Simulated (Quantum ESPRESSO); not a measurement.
# CrTe: which magnetic order is lowest, part 2 of 3

Aim: find out which collinear order of CrTe costs least.

Quantum ESPRESSO 7.5; PBE with U = 3.5 eV on Cr d (ortho-atomic projectors); plane waves with GBRV 1.5 PBE potentials, no spin-orbit coupling.

So far, absolute magnetization (μB): step 2 (start 1: ferro ++) 9.02.

### 3. Run 2, typed as antiferro +−

Input file pw.in:

```
&CONTROL
  calculation = 'scf'
  prefix = 'pwscf'
  outdir = './tmp'
  pseudo_dir = './pseudo'
  disk_io = 'nowf'
/
&SYSTEM
  ibrav = 0
  celldm(1) = 8
  nat = 4
  ntyp = 3
  ecutwfc = 40
  ecutrho = 280
  nbnd = 28
  occupations = 'smearing'
  smearing = 'fd'
  degauss = 0.00367493
  nspin = 2
  starting_magnetization(1) = 0.2143
  starting_magnetization(2) = -0.2143
  starting_magnetization(3) = 0
/
&ELECTRONS
  conv_thr = 8d-09
  electron_maxstep = 150
  mixing_beta = 0.3
/
ATOMIC_SPECIES
Cr1    51.9961 cr_pbe_v1.5.uspp.F.UPF
Cr2    51.9961 cr_pbe_v1.5.uspp.F.UPF
Te    127.6000 te_pbe_v1.uspp.F.UPF
CELL_PARAMETERS alat
   0.9403749627669    0.0000000000000    0.0000000000000
  -0.4701874813834    0.8143886068470    0.0000000000000
   0.0000000000000    0.0000000000000    1.4671361200063
ATOMIC_POSITIONS crystal
Cr1     0.0000000000    0.0000000000    0.0000000000
Cr2     0.0000000000    0.0000000000    0.5000000000
Te      0.3333333333    0.6666666667    0.2500000000
Te      0.6666666667    0.3333333333    0.7500000000
K_POINTS automatic
8 8 4 0 0 0
HUBBARD {ortho-atomic}
U Cr1-3d 3.5000
U Cr2-3d 3.5000
```

Run with:

```console
$ OMP_NUM_THREADS=1 mpirun -n 4 pw.x -nk 4 -in pw.in > pw.out
```

Output:

```text
[banner, memory and clock lines left out]
Program PWSCF v.7.5 starts

     Message from routine setup:
     using ibrav=0 with symmetry is DISCOURAGED, use correct ibrav instead

     bravais-lattice index     =            0
     lattice parameter (alat)  =       8.0000  a.u.
     unit-cell volume          =     575.2718 (a.u.)^3
     number of atoms/cell      =            4
     number of atomic types    =            3
     number of electrons       =        40.00
     number of Kohn-Sham states=           28
     kinetic-energy cutoff     =      40.0000  Ry
     charge density cutoff     =     280.0000  Ry
     scf convergence threshold =      8.0E-09
     mixing beta               =       0.3000
     number of iterations used =            8  plain     mixing
     Exchange-correlation= SLA  PW   PBE  PBE
                           (   1   4   3   4   0   0   0)
     Hubbard projectors: ortho-atomic
     Hubbard parameters of DFT+U (Dudarev formulation) in eV:
     U(Cr1-3d) =  3.5000
     U(Cr2-3d) =  3.5000

     Internal variables: lda_plus_u =T, lda_plus_u_kind = 0

     Internal variables: orbital_resolved =F, hub_pot_fix =F, apply_U = F

     celldm(1)=   8.000000  celldm(2)=   0.000000  celldm(3)=   0.000000
     celldm(4)=   0.000000  celldm(5)=   0.000000  celldm(6)=   0.000000

     crystal axes: (cart. coord. in units of alat)
               a(1) = (   0.940375   0.000000   0.000000 )
               a(2) = (  -0.470187   0.814389   0.000000 )
               a(3) = (   0.000000   0.000000   1.467136 )

     reciprocal axes: (cart. coord. in units 2 pi/alat)
               b(1) = (  1.063406  0.613958 -0.000000 )
               b(2) = (  0.000000  1.227915  0.000000 )
               b(3) = (  0.000000 -0.000000  0.681600 )

     PseudoPot. # 1 for Cr read from file:
     cr_pbe_v1.5.uspp.F.UPF
     Pseudo is Ultrasoft + core correction, Zval = 14.0

     PseudoPot. # 2 for Cr read from file:
     cr_pbe_v1.5.uspp.F.UPF
     Pseudo is Ultrasoft + core correction, Zval = 14.0

     PseudoPot. # 3 for Te read from file:
     te_pbe_v1.uspp.F.UPF
     Pseudo is Ultrasoft + core correction, Zval =  6.0

     atomic species   valence    mass     pseudopotential
     Cr1              14.00    51.99610     Cr( 1.00)
     Cr2              14.00    51.99610     Cr( 1.00)
     Te                6.00   127.60000     Te( 1.00)

     Starting magnetic structure
     atomic species   magnetization
     Cr1             0.214
     Cr2            -0.214
     Te              0.000

     12 Sym. Ops., with inversion, found

   Cartesian axes

     site n.     atom                  positions (alat units)
         1        Cr1    tau(   1) = (   0.0000000   0.0000000   0.0000000  )
         2        Cr2    tau(   2) = (   0.0000000   0.0000000   0.7335681  )
         3        Te     tau(   3) = (  -0.0000000   0.5429257   0.3667840  )
         4        Te     tau(   4) = (   0.4701875   0.2714629   1.1003521  )

     number of k points=    35  Fermi-Dirac smearing, width (Ry)=  0.0037
                       cart. coord. in units 2pi/alat
        k(    1) = (   0.0000000   0.0000000   0.0000000), wk =   0.0039062
        k(    2) = (   0.0000000   0.0000000   0.1704000), wk =   0.0078125
        k(    3) = (   0.0000000   0.0000000  -0.3408000), wk =   0.0039062
        k(    4) = (   0.0000000   0.1534894   0.0000000), wk =   0.0234375
        k(    5) = (   0.0000000   0.1534894   0.1704000), wk =   0.0234375
        [... 30 further k-points ...]

     Dense  grid:    45405 G-vectors     FFT dimensions: (  45,  45,  64)

     Smooth grid:    19643 G-vectors     FFT dimensions: (  32,  32,  48)

     Check: negative core charge=   -0.000002
     Generating pointlists ...
     new r_m :   0.2703 (alat units)  2.1622 (a.u.) for type    1
     new r_m :   0.2703 (alat units)  2.1622 (a.u.) for type    2
     new r_m :   0.2703 (alat units)  2.1622 (a.u.) for type    3

     Initial potential from superposition of free atoms

     starting charge      37.9995, renormalised to      40.0000

     negative rho (up, down):  1.496E-03 1.496E-03

     STARTING HUBBARD OCCUPATIONS:

     =================== HUBBARD OCCUPATIONS ===================
     ------------------------ ATOM    1 ------------------------
     Tr[ns(  1)] (up, down, total) =   3.40000  0.00000  3.40000
     Atomic magnetic moment for atom   1 =   3.40000
     [... lines left out ...]
     ------------------------ ATOM    2 ------------------------
     Tr[ns(  2)] (up, down, total) =   0.00000  3.40000  3.40000
     Atomic magnetic moment for atom   2 =  -3.40000
     [... lines left out ...]
     Number of occupied Hubbard levels =    6.8000

     Atomic wfc used for Hubbard projectors are orthogonalized

     Starting wfcs are   28 randomized atomic wfcs

     Self-consistent Calculation

     iteration #  1     ecut=    40.00 Ry     beta= 0.30
     Davidson diagonalization with overlap
     ethr =  1.00E-02,  avg # of iterations =  5.4

     =================== HUBBARD OCCUPATIONS ===================
     ------------------------ ATOM    1 ------------------------
     Tr[ns(  1)] (up, down, total) =   3.62175  0.32649  3.94825
     Atomic magnetic moment for atom   1 =   3.29526
     [... lines left out ...]
     ------------------------ ATOM    2 ------------------------
     Tr[ns(  2)] (up, down, total) =   0.32663  3.62500  3.95163
     Atomic magnetic moment for atom   2 =  -3.29837
     [... lines left out ...]
     Number of occupied Hubbard levels =    7.8999

     negative rho (up, down):  1.608E-03 1.607E-03

     total energy              =    -403.24455212 Ry
     estimated scf accuracy    <       1.67703811 Ry

     total magnetization       =    -0.00 Bohr mag/cell
     absolute magnetization    =     6.78 Bohr mag/cell

     iteration #  2     ecut=    40.00 Ry     beta= 0.30
     Davidson diagonalization with overlap
     ethr =  4.19E-03,  avg # of iterations =  2.1

     negative rho (up, down):  1.470E-03 1.471E-03

     total energy              =    -403.67344769 Ry
     estimated scf accuracy    <       0.25930152 Ry

     total magnetization       =     0.01 Bohr mag/cell
     absolute magnetization    =     8.20 Bohr mag/cell

     [... further iterations left out ...]

     iteration # 14     ecut=    40.00 Ry     beta= 0.30
     Davidson diagonalization with overlap
     ethr =  7.51E-11,  avg # of iterations =  3.7

     negative rho (up, down):  5.524E-03 5.525E-03

     total energy              =    -403.73686043 Ry
     estimated scf accuracy    <          8.7E-09 Ry

     total magnetization       =     0.00 Bohr mag/cell
     absolute magnetization    =     8.53 Bohr mag/cell

     iteration # 15     ecut=    40.00 Ry     beta= 0.30
     Davidson diagonalization with overlap
     ethr =  2.17E-11,  avg # of iterations =  1.9

     negative rho (up, down):  5.524E-03 5.524E-03

     Magnetic moment per site  (integrated on atomic sphere of radius R)
     atom   1 (R=0.270)  charge= 12.6273  magn=  3.8117
     atom   2 (R=0.270)  charge= 12.6273  magn= -3.8116
     atom   3 (R=0.270)  charge=  3.4434  magn=  0.0000
     atom   4 (R=0.270)  charge=  3.4434  magn=  0.0000

     End of self-consistent calculation

     =================== HUBBARD OCCUPATIONS ===================
     ------------------------ ATOM    1 ------------------------
     Tr[ns(  1)] (up, down, total) =   4.38465  0.27855  4.66319
     Atomic magnetic moment for atom   1 =   4.10610
     [... lines left out ...]
     ------------------------ ATOM    2 ------------------------
     Tr[ns(  2)] (up, down, total) =   0.27863  4.38455  4.66318
     Atomic magnetic moment for atom   2 =  -4.10592
     [... lines left out ...]
     Number of occupied Hubbard levels =    9.3264

     [... lines left out ...]
     the Fermi energy is    10.8765 ev

!    total energy              =    -403.73686043 Ry
     estimated scf accuracy    <          3.1E-09 Ry
     smearing contrib. (-TS)   =      -0.00259595 Ry
     internal energy E=F+TS    =    -403.73426448 Ry

     The total energy is F=E-TS. E is the sum of the following terms:
     one-electron contribution =    -221.01970939 Ry
     hartree contribution      =     126.59882683 Ry
     xc contribution           =     -74.64871092 Ry
     ewald contribution        =    -234.85746225 Ry
     Hubbard energy            =       0.19279126 Ry

     total magnetization       =     0.00 Bohr mag/cell
     absolute magnetization    =     8.53 Bohr mag/cell

     convergence has been achieved in  15 iterations
```

Run time: 26 s. Hardware: 4 MPI ranks of Intel Xeon Platinum 8488C (Sapphire Rapids), shared host; peak memory 0.58 GiB.

Spin moment in the atom's sphere by atom:

```tsv
atom	spin moment in the atom's sphere (μB)
Cr1	3.81
Cr2	-3.81
Te3	0.00
Te4	0.00
```

Numbers from this step:

- smearing term TS: 0.03532 eV
- magnetization: 0 μB
- absolute magnetization: 8.531 μB
- final state: antiferromagnetic

### 4. Run 3, typed as antiferro q=(0,0,1/2) +−+−

The cell is doubled to 8 atoms to hold this order. The wavevector q is in fractions of the reciprocal vectors of the crystal's primitive cell, as the cells of these inputs are built from it; moments change sign between cells as cos(2π q·R).

pw.in: that of step 3 with these lines changed.

```diff
@@ -10,3 +10,3 @@
   celldm(1) = 8
-  nat = 4
+  nat = 8
   ntyp = 3
@@ -14,3 +14,3 @@
   ecutrho = 280
-  nbnd = 28
+  nbnd = 52
   occupations = 'smearing'
@@ -24,3 +24,3 @@
 &ELECTRONS
-  conv_thr = 8d-09
+  conv_thr = 1.6d-08
   electron_maxstep = 150
@@ -35,3 +35,3 @@
   -0.4701874813834    0.8143886068470    0.0000000000000
-   0.0000000000000    0.0000000000000    1.4671361200063
+   0.0000000000000    0.0000000000000    2.9342722400127
 ATOMIC_POSITIONS crystal
@@ -39,6 +39,10 @@
 Cr2     0.0000000000    0.0000000000    0.5000000000
-Te      0.3333333333    0.6666666667    0.2500000000
-Te      0.6666666667    0.3333333333    0.7500000000
+Cr1     0.0000000000    0.0000000000    0.2500000000
+Cr2     0.0000000000    0.0000000000    0.7500000000
+Te      0.3333333333    0.6666666667    0.1250000000
+Te      0.3333333333    0.6666666667    0.6250000000
+Te      0.6666666667    0.3333333333    0.3750000000
+Te      0.6666666667    0.3333333333    0.8750000000
 K_POINTS automatic
-8 8 4 0 0 0
+8 8 2 0 0 0
 HUBBARD {ortho-atomic}
```

Output:

```text
     [... lines left out ...]
Program PWSCF v.7.5 starts
     [... lines left out ...]
     number of atoms/cell      =            8
     [... lines left out ...]
     number of electrons       =        80.00
     number of Kohn-Sham states=           52
     kinetic-energy cutoff     =      40.0000  Ry
     charge density cutoff     =     280.0000  Ry
     scf convergence threshold =      1.6E-08
     [... lines left out ...]
     12 Sym. Ops. (no inversion) found ( 6 have fractional translation)
     [... lines left out ...]
     number of k points=    20  Fermi-Dirac smearing, width (Ry)=  0.0037
     [... lines left out ...]
     iteration # 15     ecut=    40.00 Ry     beta= 0.30
     [... lines left out ...]
     Magnetic moment per site  (integrated on atomic sphere of radius R)
     atom   1 (R=0.270)  charge= 12.6353  magn=  3.8454
     atom   2 (R=0.270)  charge= 12.6353  magn= -3.8454
     atom   3 (R=0.270)  charge= 12.6353  magn=  3.8454
     atom   4 (R=0.270)  charge= 12.6353  magn= -3.8454
     atom   5 (R=0.270)  charge=  3.4439  magn= -0.1899
     atom   6 (R=0.270)  charge=  3.4439  magn=  0.1899
     atom   7 (R=0.270)  charge=  3.4657  magn=  0.0000
     atom   8 (R=0.270)  charge=  3.4657  magn=  0.0000
     [... lines left out ...]
     Tr[ns(  1)] (up, down, total) =   4.40943  0.26121  4.67064
     [... lines left out ...]
     Tr[ns(  2)] (up, down, total) =   0.26120  4.40943  4.67063
     [... lines left out ...]
     Tr[ns(  3)] (up, down, total) =   4.40943  0.26121  4.67064
     [... lines left out ...]
     Tr[ns(  4)] (up, down, total) =   0.26120  4.40943  4.67063
     [... lines left out ...]
     the Fermi energy is    11.0676 ev
!    total energy              =    -807.51136274 Ry
     estimated scf accuracy    <          7.4E-09 Ry
     smearing contrib. (-TS)   =      -0.00201239 Ry
     [... lines left out ...]
     total magnetization       =    -0.00 Bohr mag/cell
     absolute magnetization    =    17.57 Bohr mag/cell
     convergence has been achieved in  15 iterations
```

Elapsed: 67 s, on 4 MPI ranks; peak memory 1 GiB; 4.5 min of CPU time.

Spin moment in the atom's sphere by atom:

```tsv
atom	spin moment in the atom's sphere (μB)
Cr1	3.85
Cr2	-3.85
Cr3	3.85
Cr4	-3.85
Te5	-0.19
Te6	0.19
Te7	0.00
Te8	0.00
```

This step gave:

| Property | Result |
| --- | --- |
| smearing term TS | 0.02738 eV |
| magnetization | 0 μB |
| absolute magnetization | 17.57 μB |
| final state | antiferromagnetic |

### 5. Run 4, typed as antiferro q=(0,1/2,0) +−−+

The cell is doubled to 8 atoms to hold this order.

Input file pw.in:

```
&CONTROL
  calculation = 'scf'
  prefix = 'pwscf'
  outdir = './tmp'
  pseudo_dir = './pseudo'
  disk_io = 'nowf'
/
&SYSTEM
  ibrav = 0
  celldm(1) = 8
  nat = 8
  ntyp = 3
  ecutwfc = 40
  ecutrho = 280
  nbnd = 52
  occupations = 'smearing'
  smearing = 'fd'
  degauss = 0.00367493
  nspin = 2
  starting_magnetization(1) = 0.2143
  starting_magnetization(2) = -0.2143
  starting_magnetization(3) = 0
/
&ELECTRONS
  conv_thr = 1.6d-08
  electron_maxstep = 150
  mixing_beta = 0.3
/
ATOMIC_SPECIES
Cr1    51.9961 cr_pbe_v1.5.uspp.F.UPF
Cr2    51.9961 cr_pbe_v1.5.uspp.F.UPF
Te    127.6000 te_pbe_v1.uspp.F.UPF
CELL_PARAMETERS alat
   0.9403749627669    0.0000000000000    0.0000000000000
  -0.9403749627669    1.6287772136941    0.0000000000000
   0.0000000000000    0.0000000000000    1.4671361200063
ATOMIC_POSITIONS crystal
Cr1     0.0000000000    0.0000000000    0.0000000000
Cr2     0.0000000000    0.5000000000    0.0000000000
Cr2     0.0000000000    0.0000000000    0.5000000000
Cr1     0.0000000000    0.5000000000    0.5000000000
Te      0.3333333333    0.3333333334    0.2500000000
Te      0.3333333333    0.8333333333    0.2500000000
Te      0.6666666667    0.1666666666    0.7500000000
Te      0.6666666667    0.6666666666    0.7500000000
K_POINTS automatic
8 4 4 0 0 0
HUBBARD {ortho-atomic}
U Cr1-3d 3.5000
U Cr2-3d 3.5000
```

Output:

```text
     [... lines left out ...]
Program PWSCF v.7.5 starts
     [... lines left out ...]
     number of atoms/cell      =            8
     [... lines left out ...]
     number of electrons       =        80.00
     number of Kohn-Sham states=           52
     kinetic-energy cutoff     =      40.0000  Ry
     charge density cutoff     =     280.0000  Ry
     scf convergence threshold =      1.6E-08
     [... lines left out ...]
      8 Sym. Ops., with inversion, found ( 4 have fractional translation)
     [... lines left out ...]
     number of k points=    39  Fermi-Dirac smearing, width (Ry)=  0.0037
     [... lines left out ...]
     iteration # 17     ecut=    40.00 Ry     beta= 0.30
     [... lines left out ...]
     Magnetic moment per site  (integrated on atomic sphere of radius R)
     atom   1 (R=0.270)  charge= 12.6320  magn=  3.8234
     atom   2 (R=0.270)  charge= 12.6320  magn= -3.8234
     atom   3 (R=0.270)  charge= 12.6320  magn= -3.8234
     atom   4 (R=0.270)  charge= 12.6320  magn=  3.8234
     atom   5 (R=0.270)  charge=  3.4568  magn=  0.0000
     atom   6 (R=0.270)  charge=  3.4568  magn=  0.0000
     atom   7 (R=0.270)  charge=  3.4568  magn=  0.0000
     atom   8 (R=0.270)  charge=  3.4568  magn=  0.0000
     [... lines left out ...]
     Tr[ns(  1)] (up, down, total) =   4.40219  0.26598  4.66818
     [... lines left out ...]
     Tr[ns(  2)] (up, down, total) =   0.26599  4.40217  4.66816
     [... lines left out ...]
     Tr[ns(  3)] (up, down, total) =   0.26599  4.40217  4.66816
     [... lines left out ...]
     Tr[ns(  4)] (up, down, total) =   4.40219  0.26598  4.66818
     [... lines left out ...]
     the Fermi energy is    10.9634 ev
!    total energy              =    -807.51232110 Ry
     estimated scf accuracy    <          2.2E-09 Ry
     smearing contrib. (-TS)   =      -0.00248091 Ry
     [... lines left out ...]
     total magnetization       =     0.00 Bohr mag/cell
     absolute magnetization    =    17.38 Bohr mag/cell
     convergence has been achieved in  17 iterations
```

The job ended after 2.1 min (4 MPI ranks; peak memory 1.4 GiB).

This step gave:

| Item | Value |
| --- | --- |
| smearing term TS | 0.03375 eV |
| magnetization | 0 μB |
| absolute magnetization | 17.38 μB |
| final state | antiferromagnetic |
| largest moment | 3.823 μB |

(Part 2 of 3 ends here.)

[Logs and program files are shortened in this print: banners, set-up blocks, solver, clock and traceback lines can be left out without a mark of their own.]

[Logs are printed without paths, hosts, clocks, repeated set-up lines and the standing remarks that a program may print on its own settings, such as how far it seeks lower states.]

[Hosts, paths, dates, database ids (printed as entryN), source tags and the programs' standing remarks are cut or masked in the printed files.]

[Where a cell is said to come from a database of computed structures, the database is the Materials Project.]
